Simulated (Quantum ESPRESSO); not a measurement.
# MnSb: two couplings from three orders, and a test

Can a spin model with two couplings foretell the energy of a further order of MnSb?

Program: Quantum ESPRESSO 7.5. Level of theory: PBE; plane waves with GBRV 1.5 PBE potentials, no spin-orbit coupling. Results are calculated unless marked as measured.

The database entry behind the starting cell differs from later determinations by our own check (a about 0.5 % long), so it need not match the best structure at ambient conditions.

**1. Set-up**

The structure is hexagonal, space group P6_3/mmc (No. 194). The conventional cell has a = 4.150 Å, b = 4.150 Å, c = 5.780 Å, α = 90.00°, β = 90.00°, γ = 120.00°. Mn has 6 Sb at 2.80 Å and 2 Mn at 2.89 Å nearest. Sb has 6 Mn at 2.80 Å nearest. Farther neighbours are not listed.

Structure file:

```cif
data_structure
_symmetry_space_group_name_H-M 'P6_3/mmc'
_symmetry_Int_Tables_number 194
_cell_length_a 4.1500
_cell_length_b 4.1500
_cell_length_c 5.7800
_cell_angle_alpha 90.000
_cell_angle_beta 90.000
_cell_angle_gamma 120.000
_cell_volume 86.21
loop_
_atom_site_label
_atom_site_type_symbol
_atom_site_symmetry_multiplicity
_atom_site_Wyckoff_symbol
_atom_site_fract_x
_atom_site_fract_y
_atom_site_fract_z
_atom_site_occupancy
Mn1 Mn 2 a 0.00000 0.00000 0.00000 1
Sb1 Sb 2 c 0.33333 0.66667 0.25000 1
```

The cell comes from the Crystallography Open Database.

**2. The parallel order**

All energies count from this run.

The input, pw.in:

```
&CONTROL
  calculation = 'scf'
  prefix = 'pwscf'
  outdir = './tmp'
  pseudo_dir = './pseudo'
  disk_io = 'nowf'
/
&SYSTEM
  ibrav = 0
  celldm(1) = 8
  nat = 4
  ntyp = 2
  ecutwfc = 40
  ecutrho = 280
  nbnd = 43
  occupations = 'smearing'
  smearing = 'fd'
  degauss = 0.00367493
  nspin = 2
  starting_magnetization(1) = 0.2333
  starting_magnetization(2) = 0
/
&ELECTRONS
  conv_thr = 8d-09
  electron_maxstep = 150
  mixing_beta = 0.3
/
ATOMIC_SPECIES
Mn     54.9380 mn_pbe_v1.5.uspp.F.UPF
Sb    121.7600 sb_pbe_v1.4.uspp.F.UPF
CELL_PARAMETERS alat
   0.9802954271496    0.0000000000000    0.0000000000000
  -0.4901477135748    0.8489607431240    0.0000000000000
   0.0000000000000    0.0000000000000    1.3653271250421
ATOMIC_POSITIONS crystal
Mn      0.0000000000    0.0000000000    0.0000000000
Mn      0.0000000000    0.0000000000    0.5000000000
Sb      0.3333333333    0.6666666667    0.2500000000
Sb      0.6666666667    0.3333333333    0.7500000000
K_POINTS automatic
8 8 8 0 0 0
```

Command:

```console
$ OMP_NUM_THREADS=1 mpirun -n 4 pw.x -nk 4 -in pw.in > pw.out
```

Log:

```text
Program PWSCF v.7.5 starts
     [... lines left out ...]
     number of atoms/cell      =            4
     [... lines left out ...]
     number of electrons       =        60.00
     number of Kohn-Sham states=           43
     kinetic-energy cutoff     =      40.0000  Ry
     charge density cutoff     =     280.0000  Ry
     scf convergence threshold =      8.0E-09
     [... lines left out ...]
     24 Sym. Ops., with inversion, found (12 have fractional translation)
     [... lines left out ...]
     number of k points=    50  Fermi-Dirac smearing, width (Ry)=  0.0037
     [... lines left out ...]
     iteration # 14     ecut=    40.00 Ry     beta= 0.30
     [... lines left out ...]
     Magnetic moment per site  (integrated on atomic sphere of radius R)
     atom   1 (R=0.273)  charge= 13.7152  magn=  3.4629
     atom   2 (R=0.273)  charge= 13.7152  magn=  3.4629
     atom   3 (R=0.273)  charge= 12.4828  magn= -0.1295
     atom   4 (R=0.273)  charge= 12.4828  magn= -0.1295
     [... lines left out ...]
     the Fermi energy is    12.1477 ev
!    total energy              =    -792.32284035 Ry
     estimated scf accuracy    <          5.0E-10 Ry
     smearing contrib. (-TS)   =      -0.00129450 Ry
     [... lines left out ...]
     total magnetization       =     6.75 Bohr mag/cell
     absolute magnetization    =     7.66 Bohr mag/cell
     convergence has been achieved in  14 iterations
   JOB DONE.
```

The job ended after 60 s (4 MPI ranks of Arm Neoverse V1, shared host; peak memory 0.6 GiB; 4 min of CPU time).

Spin moment in the atom's sphere by atom:

```csv
atom,spin moment in the atom's sphere (μB)
Mn1,3.46
Mn2,3.46
Sb3,-0.13
Sb4,-0.13
```

This step gave:

```
smearing term TS       : 0.01761 eV
magnetization          : 6.748 μB
absolute magnetization : 7.655 μB
final state            : ferromagnetic
```

**3. The orders used for the fit**

The other orders were run with the same settings, on meshes that hold the same points. Free energies are divided by the number of Mn atoms; q is in fractions of the reciprocal vectors of the first run's cell.

```csv
order,atoms,mesh,free energy (eV),eV per Mn,largest moment (μB)
F ++,4,8×8×8,-10780.1014,-5390.0507,3.46
AF +-,4,8×8×8,-10779.8711,-5389.9356,3.41
"AF q=(0,1/2,0) +--+",8,8×4×8,-21559.8109,-5389.9527,3.45
```

**4. Counting neighbours**

With E = −Σ J e_i·e_j over ordered pairs of unit vectors, turning a neighbour from parallel to opposed costs 2J a Mn atom. So an order lies 2 Σ n J over the parallel one, n being the opposed neighbours in each shell.

```csv
shell,distance (Å),neighbours,opposed in AF +-,"opposed in AF q=(0,1/2,0) +--+","opposed in AF q=(0,1/2,1/2) +-+-","opposed in AF q=(0,1/2,0) +-+-","opposed in AF q=(0,0,1/2) +-+-"
J1,2.89,2,2,2,1,0,1
J2,4.15,6,0,4,4,4,0
J3,5.06,12,12,4,6,8,6
```

Only J1 and J2 are kept.

**5. Solving**

```
2 × 2 × J1 = +115.1 meV    (AF +-)
2 × 2 × J1 + 2 × 4 × J2 = +98.0 meV    (AF q=(0,1/2,0) +--+)
J1 = +28.78 meV
J2 = -2.14 meV
```

**6. The test**

The couplings now give the orders that were left out:

```
2 × 1 × (+28.78) + 2 × 4 × (-2.14) = +40.4 meV    (AF q=(0,1/2,1/2) +-+-)
2 × 4 × (-2.14) = -17.1 meV    (AF q=(0,1/2,0) +-+-)
2 × 1 × (+28.78) = +57.6 meV    (AF q=(0,0,1/2) +-+-)
```

The runs themselves:

```csv
order,atoms,mesh,free energy (eV),eV per Mn,largest moment (μB),over the parallel order (meV),foretold (meV)
"AF q=(0,1/2,1/2) +-+-",8,8×4×8,-21559.7442,-5389.9360,3.38,+114.7,+40.4
"AF q=(0,1/2,0) +-+-",8,8×4×8,-21559.8218,-5389.9555,3.29,+95.3,-17.1
"AF q=(0,0,1/2) +-+-",8,8×8×4,-21560.0010,-5390.0003,3.42,+50.4,+57.6
```

**7. Summary of results**

* J1 (Mn–Mn at 2.89 Å): 28.8 meV
* J2 (Mn–Mn at 4.15 Å): -2.14 meV
* largest miss on the orders left out: 112 meV

The model misses the 3 orders left out by 112 meV at most, 98 % of the largest energy difference, so it fails: these couplings alone don't describe the crystal. The largest moment changes by 5.1 % between the orders. Shells that were dropped are folded into the couplings or show in the miss.

[Logs and program files are shortened in this print: banners, set-up blocks, solver, clock and traceback lines can be left out without a mark of their own.]

[Logs are printed without paths, hosts, clocks, repeated set-up lines and the standing remarks that a program may print on its own settings, such as how far it seeks lower states.]

[Hosts, paths, dates, database ids (printed as entryN), source tags and the programs' standing remarks are cut or masked in the printed files.]

[Where a cell is said to come from a database of computed structures, the database is the Materials Project.]
